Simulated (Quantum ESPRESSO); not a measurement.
# ZnS (F-43m): zone-centre phonons

Which modes does ZnS (F-43m) have at the zone centre?

Calculated with Quantum ESPRESSO 7.5; DFT LDA, scalar-relativistic, plane waves, PseudoDojo norm-conserving pseudopotentials.

The database entry behind the starting cell differs from later determinations by our own check (about 0.1 % short), so it need not match the best structure at ambient conditions.

### 1. The starting structure

It takes space group F-43m (No. 216, cubic). Conventional cell: a = 5.404 Å, b = 5.404 Å, c = 5.404 Å, α = 90.00°, β = 90.00°, γ = 90.00°. Zn has 4 S at 2.34 Å nearest. Nearest to S lie 4 Zn at 2.34 Å. Farther neighbours and most contacts between anions are not listed.

### 2. A probe with smearing

A cheap run with smearing and empty bands tells whether the crystal has a gap, which decides between fixed occupations and smearing later on.

File probe.in:

```
&control
   calculation = 'scf'
   prefix = 'x'
   outdir = './tmp'
   pseudo_dir = './pseudo'
   tprnfor = .true.
   tstress = .true.
   verbosity = 'high'
/
&system
   ibrav = 0
   nat = 2
   ntyp = 2
   ecutwfc = 92.0
   occupations = 'smearing'
   smearing = 'gaussian'
   degauss = 0.01
/
&electrons
   conv_thr = 1.0d-07
   mixing_beta = 0.7
   electron_maxstep = 100
/
ATOMIC_SPECIES
 Zn     65.3800  Zn.upf
 S      32.0600  S.upf
CELL_PARAMETERS angstrom
    -2.702000000    0.000000000    2.702000000
     0.000000000    2.702000000    2.702000000
    -2.702000000    2.702000000    0.000000000
ATOMIC_POSITIONS crystal
 Zn     0.250000000   0.250000000   0.250000000
 S      0.000000000   0.000000000   0.000000000
K_POINTS automatic
 6 6 6 0 0 0
```

Launch:

```bash
$ OMP_NUM_THREADS=1 mpirun -n 8 pw.x -nk 8 -in probe.in > probe.out
```

What it wrote:

```text
[banners, grids, parts of the stress and lines that vanish by symmetry left out]
Program PWSCF v.7.5
     Message from routine setup:
     using ibrav=0 with symmetry is DISCOURAGED, use correct ibrav instead
[...]
kinetic-energy cutoff     =      92.0000  Ry
     charge density cutoff     =     368.0000  Ry
     scf convergence threshold =      1.0E-07
[...]
Exchange-correlation= SLA  PW   NOGX NOGC
                           (   1   4   0   0   0   0   0)
[...]
24 Sym. Ops. (no inversion) found
[...]
(     0          1          0      )
                  (     0          0          1      )
[...]
(  0.0000000  1.0000000  0.0000000 )
                  ( -0.0000000 -0.0000000  1.0000000 )
[...]
(     1          0         -1      )
                  (     0          0         -1      )
[...]
(  0.0000000  1.0000000  0.0000000 )
[...]
(    -1          0          1      )
                  (    -1          0          0      )
[...]
( -0.0000000 -0.0000000  1.0000000 )
                  (  0.0000000 -1.0000000 -0.0000000 )
[...]
number of k points=    16  Gaussian smearing, width (Ry)=  0.0100
[...]
End of self-consistent calculation
[...]
the Fermi energy is     8.2189 ev
!    total energy              =    -440.07798021 Ry
[...]
convergence has been achieved in   7 iterations
[...]
atom    1 type  1   force =    -0.00000000   -0.00000000   -0.00000000
     atom    2 type  2   force =     0.00000000    0.00000000    0.00000000
[...]
Total force =     0.000000     Total SCF correction =     0.000000
[...]
total   stress  (Ry/bohr**3)                   (kbar)     P=      -43.81
[...]
XML data file, charge density, pseudopotentials, collected wavefunctions

   JOB DONE.
```

The job ended after 2.9 s (8 MPI ranks of Arm Neoverse V2, shared host).

Read from the output:

```yaml
volume_per_atom: 19.73 Å³
pressure: -4.381 GPa
gap_on_the_k_mesh: 1.857 eV
```

A gap of 1.9 eV opens on this mesh, so the crystal is taken as an insulator; the start stands at -4.4 GPa.

### 3. Relaxation

The relaxation runs at a cutoff a fifth above that of the response, since stress converges more slowly with the basis than frequencies do. Forces and stress are brought to rest with tight thresholds.

File relax.in:

```
&control
   calculation = 'vc-relax'
   prefix = 'x'
   outdir = './tmp'
   pseudo_dir = './pseudo'
   tprnfor = .true.
   tstress = .true.
   forc_conv_thr = 2.0d-05
   etot_conv_thr = 1.0d-07
   nstep = 40
/
&system
   ibrav = 0
   nat = 2
   ntyp = 2
   ecutwfc = 110
   occupations = 'fixed'
   nbnd = 15
/
&electrons
   conv_thr = 1.0d-11
   mixing_beta = 0.7
   electron_maxstep = 100
/
&ions
/
&cell
   press_conv_thr = 0.2
/
ATOMIC_SPECIES
 Zn     65.3800  Zn.upf
 S      32.0600  S.upf
CELL_PARAMETERS angstrom
    -2.702000000    0.000000000    2.702000000
     0.000000000    2.702000000    2.702000000
    -2.702000000    2.702000000    0.000000000
ATOMIC_POSITIONS crystal
 Zn     0.250000000   0.250000000   0.250000000
 S      0.000000000   0.000000000   0.000000000
K_POINTS automatic
 8 8 8 0 0 0
```

Launch:

```bash
$ OMP_NUM_THREADS=1 mpirun -n 8 pw.x -nk 8 -in relax.in > relax.out
```

What it wrote:

```text
[banners, grids, parts of the stress and lines that vanish by symmetry left out]
[banner, memory and clock lines left out]
Program PWSCF v.7.5

[...]
kinetic-energy cutoff     =     110.0000  Ry
     charge density cutoff     =     440.0000  Ry
     scf convergence threshold =      1.0E-11
[...]
energy convergence thresh.=      1.0E-07
     force convergence thresh. =      2.0E-05
     press convergence thresh. =      2.0E-01
     Exchange-correlation= SLA  PW   NOGX NOGC
                           (   1   4   0   0   0   0   0)
[...]
24 Sym. Ops. (no inversion) found
[...]
number of k points=    29
[...]
End of self-consistent calculation
[...]
highest occupied, lowest unoccupied level (ev):     7.0312    8.8894
!    total energy              =    -440.07824542 Ry
[...]
convergence has been achieved in   9 iterations
[...]
atom    1 type  1   force =     0.00000000    0.00000000    0.00000000
     atom    2 type  2   force =     0.00000000    0.00000000    0.00000000
     Total force =     0.000000     Total SCF correction =     0.000000
[...]
total   stress  (Ry/bohr**3)                   (kbar)     P=      -44.48
[...]
number of bfgs steps    =   0
[...]
CELL_PARAMETERS (angstrom)
[...]
ATOMIC_POSITIONS (crystal)
Zn               0.2500000000        0.2500000000        0.2500000000
S                0.0000000000        0.0000000000        0.0000000000
[...]
New effective cutoffs (rho, wfc):  445.84  111.68
[...]
End of self-consistent calculation
[...]
highest occupied, lowest unoccupied level (ev):     7.3660    9.3241
!    total energy              =    -440.07974795 Ry
[...]
convergence has been achieved in   8 iterations
[...]
atom    1 type  1   force =    -0.00000000   -0.00000000    0.00000000
     atom    2 type  2   force =     0.00000000    0.00000000   -0.00000000
     Total force =     0.000000     Total SCF correction =     0.000000
[...]
total   stress  (Ry/bohr**3)                   (kbar)     P=      -28.94
[...]
number of bfgs steps    =   1
[...]
CELL_PARAMETERS (angstrom)
[...]
ATOMIC_POSITIONS (crystal)
Zn               0.2500000000        0.2500000000        0.2500000000
S               -0.0000000000        0.0000000000        0.0000000000
[...]
New effective cutoffs (rho, wfc):  456.21  114.27
[...]
End of self-consistent calculation
[...]
highest occupied, lowest unoccupied level (ev):     7.8896   10.0015
!    total energy              =    -440.08070374 Ry
[...]
convergence has been achieved in   9 iterations
[...]
atom    1 type  1   force =     0.00000000    0.00000000   -0.00000000
     atom    2 type  2   force =    -0.00000000    0.00000000   -0.00000000
     Total force =     0.000000     Total SCF correction =     0.000000
[...]
total   stress  (Ry/bohr**3)                   (kbar)     P=       -2.09
[...]
number of bfgs steps    =   2
[...]
CELL_PARAMETERS (angstrom)
[...]
ATOMIC_POSITIONS (crystal)
[...]
New effective cutoffs (rho, wfc):  457.01  114.47
[...]
End of self-consistent calculation
[...]
highest occupied, lowest unoccupied level (ev):     7.9304   10.0541
!    total energy              =    -440.08070811 Ry
[...]
convergence has been achieved in   8 iterations
[...]
atom    1 type  1   force =    -0.00000000    0.00000000   -0.00000000
     atom    2 type  2   force =     0.00000000    0.00000000    0.00000000
     Total force =     0.000000     Total SCF correction =     0.000000
[...]
total   stress  (Ry/bohr**3)                   (kbar)     P=        0.14
[...]
number of bfgs steps    =   3
[...]
CELL_PARAMETERS (angstrom)
[...]
ATOMIC_POSITIONS (crystal)
[...]
New effective cutoffs (rho, wfc):  456.96  114.46
[...]
End of self-consistent calculation
[...]
highest occupied, lowest unoccupied level (ev):     7.9278   10.0508
!    total energy              =    -440.08070813 Ry
[...]
convergence has been achieved in   5 iterations
[...]
atom    1 type  1   force =    -0.00000000   -0.00000000   -0.00000000
     atom    2 type  2   force =     0.00000000    0.00000000   -0.00000000
     Total force =     0.000000     Total SCF correction =     0.000000
[...]
total   stress  (Ry/bohr**3)                   (kbar)     P=       -0.00
[...]
bfgs converged in   5 scf cycles and   4 bfgs steps
[...]
End of BFGS Geometry Optimization
     Final enthalpy           =    -440.0807081304 Ry
     File ./tmp/x.bfgs deleted, as requested
[...]
CELL_PARAMETERS (angstrom)
[...]
ATOMIC_POSITIONS (crystal)
Zn               0.2500000000        0.2500000000        0.2500000000
S               -0.0000000000        0.0000000000       -0.0000000000
[...]
Final scf calculation at the relaxed structure.
[...]
kinetic-energy cutoff     =     110.0000  Ry
     charge density cutoff     =     440.0000  Ry
     scf convergence threshold =      1.0E-13
[...]
press convergence thresh. =      2.0E-01
     Exchange-correlation= SLA  PW   NOGX NOGC
                           (   1   4   0   0   0   0   0)
[...]
24 Sym. Ops. (no inversion) found
[...]
number of k points=    29
[...]
End of self-consistent calculation
[...]
highest occupied, lowest unoccupied level (ev):     7.9278   10.0508
!    total energy              =    -440.08070450 Ry
[...]
convergence has been achieved in  12 iterations
[...]
atom    1 type  1   force =     0.00000000   -0.00000000    0.00000000
     atom    2 type  2   force =    -0.00000000   -0.00000000   -0.00000000
     Total force =     0.000000     Total SCF correction =     0.000000
[...]
total   stress  (Ry/bohr**3)                   (kbar)     P=       -0.00
[...]
XML data file, charge density, pseudopotentials, collected wavefunctions
```

It took 32 s on 8 MPI ranks.

Step by step:

```
step  energy less that of the first step (eV)  largest force (eV/Å)  pressure (GPa)  volume (Å³)
   1                                   0.0000                0.0000           -4.45        39.45
   2                                  -0.0204                0.0000           -2.89        38.57
   3                                  -0.0334                0.0000           -0.21        37.26
   4                                  -0.0335                0.0000            0.01        37.16
   5                                  -0.0335                0.0000            0.00        37.17
   6                                  -0.0335                0.0000            0.00        37.17
```

```
conventional cell, symmetrised  before  after  change
                         a (Å)   5.404  5.298  -2.0 %
                         b (Å)   5.404  5.298  -2.0 %
                         c (Å)   5.404  5.298  -2.0 %
              volume (Å³/atom)   19.73  18.58  -5.8 %
```

The relaxed structure:

```
Zn S
1.0
    -2.64876    0.00000    2.64876
     0.00000    2.64876    2.64876
    -2.64876    2.64876    0.00000
Zn S
1 1
Cartesian
  -1.3244 1.3244 1.3244
  0.0000 0.0000 0.0000
```

The last row of the table of steps is pw.x's closing run on a basis chosen anew for the final cell, so its energy can jump.

This step gave:

| Item | Value |
| --- | --- |
| volume per atom | 18.58 Å³ |
| pressure | 0 GPa |
| gap on the k-mesh | 2.123 eV |

The volume changes by -5.8 % from the cell with which this run began.

### 4. Ground state

Perturbation theory inherits every error of the wavefunctions, so the threshold is set near the limit of the arithmetic. With a gap, occupations are fixed, which also allows the response to an electric field.

File scf.in:

```
&control
   calculation = 'scf'
   prefix = 'x'
   outdir = './tmp'
   pseudo_dir = './pseudo'
   tprnfor = .true.
   tstress = .true.
/
&system
   ibrav = 0
   nat = 2
   ntyp = 2
   ecutwfc = 92.0
   occupations = 'fixed'
   nbnd = 15
/
&electrons
   conv_thr = 1.0d-12
   mixing_beta = 0.7
   electron_maxstep = 100
/
ATOMIC_SPECIES
 Zn     65.3800  Zn.upf
 S      32.0600  S.upf
CELL_PARAMETERS angstrom
    -2.648758154    0.000000000    2.648758154
     0.000000000    2.648758154    2.648758154
    -2.648758154    2.648758154    0.000000000
ATOMIC_POSITIONS crystal
 Zn     0.250000000   0.250000000   0.250000000
 S      0.000000000   0.000000000   0.000000000
K_POINTS automatic
 8 8 8 0 0 0
```

Launch:

```bash
$ OMP_NUM_THREADS=1 mpirun -n 8 pw.x -nk 8 -in scf.in > scf.out
```

What it wrote:

```text
[banners, grids, parts of the stress and lines that vanish by symmetry left out]
[banner, memory and clock lines left out]
Program PWSCF v.7.5

[...]
kinetic-energy cutoff     =      92.0000  Ry
     charge density cutoff     =     368.0000  Ry
     scf convergence threshold =      1.0E-12
[...]
Exchange-correlation= SLA  PW   NOGX NOGC
                           (   1   4   0   0   0   0   0)
[...]
24 Sym. Ops. (no inversion) found
[...]
number of k points=    29
[...]
End of self-consistent calculation
[...]
highest occupied, lowest unoccupied level (ev):     7.9279   10.0508
!    total energy              =    -440.08069255 Ry
[...]
convergence has been achieved in  11 iterations
[...]
atom    1 type  1   force =    -0.00000000   -0.00000000    0.00000000
     atom    2 type  2   force =     0.00000000   -0.00000000   -0.00000000
     Total force =     0.000000     Total SCF correction =     0.000000
[...]
total   stress  (Ry/bohr**3)                   (kbar)     P=       -0.01
[...]
XML data file, charge density, pseudopotentials, collected wavefunctions
```

It took 5.5 s on 8 MPI ranks.

Numbers from this step:

- pressure: -0.001 GPa

The cell stands at -0.001 GPa, close enough for phonons.

(Part 1 of 2 ends here.)

[Host names and launcher messages were left out of these logs when they were recorded.]

[Logs are printed without paths, hosts, clocks, repeated set-up lines and the standing remarks that a program may print on its own settings, such as how far it seeks lower states.]

[Hosts, paths, dates, database ids (printed as entryN), source tags and the programs' standing remarks are cut or masked in the printed files.]
